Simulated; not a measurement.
# Optical response of CsPbBr3, part 2 of 2

What colour and refractive index does CsPbBr3 have at this level of theory?

DFT, r2SCAN, plane-wave PAW, default files, scalar-relativistic, independent-particle optical response without local fields.

So far. Step 2 (Ground state and bands): There is a gap, 1.89 eV on the path, so no carriers' term is needed. The cell is left with a pressure of 0.9 GPa, as it stands unrelaxed at this level.

## Step 3: Spectrum (continued)

Table of refractive index n and extinction k by photon energy:

```csv
photon energy (eV),n,k
0.0,2.12,0
0.5,2.13,0
1.0,2.16,0
1.5,2.23,0
2.0,2.40,0.0867
2.5,2.45,0.237
3.0,2.57,0.448
3.5,2.35,0.765
4.0,2.26,0.877
4.5,2.00,1.13
5.0,1.73,1.15
5.5,1.49,0.807
6.0,1.60,0.683
6.5,1.51,0.597
7.0,1.79,0.671
7.5,1.83,0.688
8.0,1.56,1.22
8.5,1.26,0.940
9.0,1.25,0.847
9.5,1.40,0.569
10.0,1.47,0.649
10.5,1.68,0.997
11.0,1.21,0.990
11.5,1.14,0.846
12.0,1.17,0.936
12.5,1.06,0.671
13.0,1.17,0.563
13.5,1.33,0.637
14.0,1.36,0.973
```

The reflectivity at normal incidence, any direction has structure finer than the step of the table below, so its rows give means over 0.25 eV, whole bins alone (the curve runs from 0 to 14 eV). Peaks (eV: height): 3.200: 22.0, 4.450: 22.6, 8.000: 22.5, 10.650: 21.3, 12.050: 16.6.

The reflectivity at normal incidence, any direction by photon energy; means over each step:

```csv
photon energy (eV),"reflectivity at normal incidence, any direction (%)"
0.25,12.9
0.50,13.0
0.75,13.2
1.00,13.5
1.25,13.9
1.50,14.5
1.75,15.6
2.00,16.9
2.25,17.4
2.50,18.1
2.75,19.1
3.00,20.6
3.25,21.7
3.50,20.4
3.75,20.1
4.00,20.6
4.25,21.4
4.50,21.8
4.75,20.1
5.00,20.7
5.25,17.1
5.50,13.1
5.75,11.5
6.00,11.5
6.25,12.1
6.50,9.79
6.75,10.6
7.00,12.9
7.25,13.3
7.50,14.3
7.75,20.1
8.00,21.7
8.25,18.7
8.50,15.7
8.75,13.2
9.00,13.0
9.25,8.54
9.50,8.04
9.75,10.1
10.00,10.2
10.25,13.0
10.50,17.9
10.75,20.8
11.00,17.9
11.25,15.4
11.50,13.7
11.75,12.2
12.00,15.4
12.25,12.7
12.50,9.74
12.75,9.51
13.00,7.61
13.25,8.59
13.50,9.04
13.75,12.3
```

Loss function −Im 1/ε at q → 0, any direction against energy loss; read off at these points:

energy loss (eV), loss function −Im 1/ε at q → 0, any direction and a bar:
```
    1.500      0.000 
    1.750      0.000 
    2.000      0.013 #
    2.250      0.023 #
    2.500      0.031 ##
    2.750      0.039 ##
    3.000      0.050 ###
    3.250      0.077 ####
    3.500      0.097 #####
    3.750      0.104 #####
    4.000      0.115 ######
    4.250      0.127 #######
    4.500      0.162 ########
    4.750      0.178 #########
    5.000      0.214 ###########
    5.250      0.276 ##############
    5.400      0.294 ###############
    5.500      0.292 ###############
    5.750      0.256 #############
    6.000      0.239 ############
    6.250      0.234 ############
    6.500      0.261 ##############
    6.750      0.178 #########
    7.000      0.180 #########
    7.250      0.193 ##########
    7.500      0.172 #########
    7.750      0.171 #########
    8.000      0.247 #############
    8.250      0.310 ################
    8.500      0.387 ####################
    8.750      0.358 ###################
    9.000      0.408 #####################
    9.150      0.472 ########################
    9.250      0.431 ######################
    9.500      0.306 ################
    9.750      0.274 ##############
   10.000      0.284 ###############
   10.250      0.225 ############
   10.500      0.230 ############
   10.750      0.320 #################
   11.000      0.403 #####################
   11.250      0.470 ########################
   11.500      0.477 #########################
   11.600      0.486 #########################
   11.750      0.449 #######################
   12.000      0.437 #######################
   12.200      0.579 ##############################
   12.250      0.575 ##############################
   12.500      0.570 ##############################
   12.750      0.472 ########################
   12.900      0.553 #############################
   13.000      0.463 ########################
   13.250      0.392 ####################
   13.500      0.358 ###################
   13.750      0.303 ################
   14.000      0.339 ##################
```

At chosen wavelengths:

```csv
wavelength (nm),n,k,R (%),1/α
1550,2.14,0.000,13.2,over 1 mm
532,2.43,0.189,17.6,224 nm
450,2.50,0.321,19.1,111 nm
405,2.59,0.501,21.1,64 nm
308,2.25,0.885,20.7,28 nm
248,1.73,1.145,21.0,17 nm
193,1.51,0.688,10.8,22 nm
```

A film 1 µm thick would pass 4 % of daylight and look red, dark in transmission (x = 0.639, y = 0.356). A larger true gap would move the edge to shorter wavelengths and change the colour.

The f-sum over the summed bands holds 38.4 of the cell's 44 electrons outside the frozen cores. Up to 14 eV the strength has a mean oscillator energy of 6.8 eV, well above the main peak, so higher transitions carry much of it.

## Step 4: Outcome

| Quantity | Value |
| --- | --- |
| gap on the path | 1.89 eV |
| least direct gap on the path | 1.89 eV |
| electronic dielectric constant ε∞, mean over x, y and z (by symmetry where fewer were run) (independent particles) | 4.49 |
| absorption onset, first axis (α over 10⁴ cm⁻¹, or the direct gap if that lies higher) | 1.93 eV |
| main peak of Im epsilon, first axis | 4.43 eV |
| photocurrent from vertical transitions in a film 500 nm thick on a perfect mirror (two passes), AM1.5G, no front reflection, all carriers collected | 16.0 mA/cm² |

**Reading.** At this level (r2SCAN, independent particles) CsPbBr3 has ε∞ = 4.49 and n = 2.14 at 1550 nm; absorption sets in near 1.9 eV, and Im ε peaks at 4.4 eV. The gap on the path is direct, 1.89 eV. The absorption coefficient passes 10⁴ cm⁻¹ at 1.93 eV, inside the visible range. Distinct maxima of Im ε, read by a parabola through the highest points, lie at 4.43 eV (4.7), 4.90 eV (4.2), 7.81 eV (4.2) and 10.58 eV (3.6). The f-sum over the summed bands holds 38.4 of the cell's 44 electrons outside the frozen cores. Up to 14 eV the strength has a mean oscillator energy of 6.8 eV, well above the main peak, so higher transitions carry much of it. A film 1 µm thick would pass 4 % of daylight and look red, dark in transmission (x = 0.639, y = 0.356). A larger true gap would move the edge to shorter wavelengths and change the colour. Excitons and phonon-assisted transitions are missing, and so are local fields; r2SCAN gaps are as a rule too small, which pulls the onset down and ε∞ up, while the missing spin-orbit coupling works the other way with such heavy atoms. In the base run ε includes the program's bounded estimate of what the bands above those summed add. Spin-orbit coupling is left out although heavy atoms are present.

Measured cost of the runs behind these results (r2SCAN, CsPbBr3, 5 atoms, k-mesh 4×4×4, cutoff 500 eV), all on 4 threads of Intel Xeon at 2.50GHz (Skylake/Cascade Lake), shared host:

| run | dense mesh | wall time |
| --- | --- | --- |
| SCF and bands | – | 15 s |
| SCF and optical response | 4×4×4 | 59 s |

[Logs are printed without paths, hosts, clocks, repeated set-up lines and the standing remarks that a program may print on its own settings, such as how far it seeks lower states.]

[Hosts, paths, dates, database ids (printed as entryN), source tags and the programs' standing remarks are cut or masked in the printed files.]
